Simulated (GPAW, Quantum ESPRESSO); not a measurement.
Consider AgRhO2 (R-3m).

```xyz
4
Lattice="1.5592 0.9002 6.3331 -1.5592 0.9002 6.3331 0.0000 -1.8004 6.3331" Properties=species:S:1:pos:R:3 pbc="T T T"
Ag    0.0000    0.0000    0.0000
Rh    0.0000    0.0000    9.4997
O     0.0000    0.0000    2.1474
O     0.0000    0.0000   16.8520
```

Absorber: atom 3, with 3 Rh at 2.07 Å and 1 Ag at 2.15 Å (distorted tetrahedral, site symmetry 3m). Method: GPAW, LDA, excited-electron core hole (neutral cell), 12-atom cell with 5.4 Å between holes, 5×5×3 k points, dipole transitions, Gaussian full width 0.9 eV up to 4 eV, rising linearly to 3.5 eV at 25 eV.

Question: Predict the near-edge structure at the O K edge.

Main maxima up to 24 eV above the zero (height): 1.1 eV (3.51), 9.6 eV (2.02) and 16.9 eV (0.77). A K edge sees empty p states; the first features are O p mixed into the empty d states of the Rh neighbours, and the broad ones above probably into the cations' higher empty bands. The total-energy difference is 534.59 eV. One term is added: -8.83 eV, since the hole is spin-paired here and a spin-polarised one costs that much less in the free atom (computed apart). The photon energy is then 525.76 eV. The functional leaves an error in such absolute values: in the free atom LDA prices this hole 4.1 eV below PBE (computed apart), and PBE is itself good to a few eV.

The O K spectrum (energy from the lowest empty level; intensity scaled to a mean of 1 over the first 20 eV; polarised curves are means over the symmetry-equivalent atoms):

```csv
E (eV),isotropic,ε ⊥ c,ε ∥ c
-2.0,0.00,0.00,0.00
-1.4,0.00,0.00,0.00
-0.8,0.02,0.02,0.03
-0.2,0.46,0.39,0.61
0.4,2.05,1.77,2.61
1.0,3.49,3.93,2.61
1.6,2.65,2.86,2.24
2.2,0.99,0.73,1.52
2.8,0.26,0.18,0.41
3.4,0.08,0.06,0.12
4.0,0.14,0.09,0.24
4.6,0.37,0.22,0.66
5.2,0.47,0.31,0.79
5.8,0.60,0.49,0.81
6.4,0.75,0.68,0.91
7.0,0.87,0.80,1.01
7.6,1.03,1.00,1.08
8.2,1.25,1.30,1.15
8.8,1.63,1.77,1.37
9.4,1.98,2.20,1.54
10.0,1.92,2.16,1.44
10.6,1.51,1.66,1.21
11.2,1.20,1.27,1.05
11.8,1.06,1.09,1.00
12.4,0.94,0.93,0.97
13.0,0.82,0.76,0.93
13.6,0.70,0.60,0.91
14.2,0.63,0.49,0.90
14.8,0.60,0.45,0.92
15.4,0.64,0.48,0.95
16.0,0.70,0.57,0.95
16.6,0.76,0.68,0.90
17.2,0.76,0.73,0.81
17.8,0.70,0.70,0.70
18.4,0.61,0.62,0.58
19.0,0.52,0.54,0.48
19.6,0.46,0.48,0.40
20.2,0.43,0.45,0.37
20.8,0.44,0.45,0.40
21.4,0.48,0.49,0.47
22.0,0.56,0.55,0.58
22.6,0.63,0.61,0.67
23.2,0.71,0.69,0.75
23.8,0.77,0.76,0.80
24.4,0.83,0.83,0.83
25.0,0.89,0.91,0.84
25.6,0.92,0.96,0.85
26.2,0.94,0.99,0.84
26.8,0.94,1.00,0.83
27.4,0.94,1.00,0.81
28.0,0.93,1.00,0.79
28.6,0.94,1.03,0.77
29.2,0.97,1.08,0.74
29.8,1.02,1.16,0.73
30.4,1.08,1.27,0.72
31.0,1.15,1.36,0.73
31.6,1.19,1.41,0.75
```

The unit cell's mesh shows no gap over 0.35 eV. That is right for a metallic compound; for a small-gap or correlated insulator it would be the fault of the functional or of the assumed magnetic order, and the hole would be screened too well. The holes are only 5.4 Å apart, so the shape is probably not converged with cell size; no larger cell was run here. The mesh is coarse (0.33 Å⁻¹ between points), so small maxima may be mesh ripples. The structure is a computed Materials Project entry and may be a hypothetical form.

Wall times of the underlying runs (GPAW, LDA, AgRhO2, cutoff 500 eV), all on 4 MPI ranks of Arm Neoverse V2, shared host:

| run | atoms | k-mesh | spectrum's k-mesh | empty bands | core hole | wall time |
| --- | --- | --- | --- | --- | --- | --- |
| SCF | 4 | 9×9×9 | – | – | – | 1.9 min |
| core-level spectrum | 12 | 4×4×3 | 5×5×3 | 113 | XCH | 3.6 min |

[Banner, clock and machine lines of the logs are left out without a mark of their own.]

[Logs are printed without paths, hosts, clocks, repeated set-up lines and the standing remarks that a program may print on its own settings, such as how far it seeks lower states.]

[Hosts, paths, dates, database ids (printed as entryN), source tags and the programs' standing remarks are cut or masked in the printed files.]

[Lists of maxima count a maximum above −3 eV only where it reaches 4 % of the highest in the window and stands out from its surroundings by 2 % of it (1.5 % where it reaches 55 %); shoulders and weaker maxima are passed over, and of the rest the first, up to two pre-edge ones and the few strongest are named.]

[This study's Quantum ESPRESSO runs used version 7.5.]
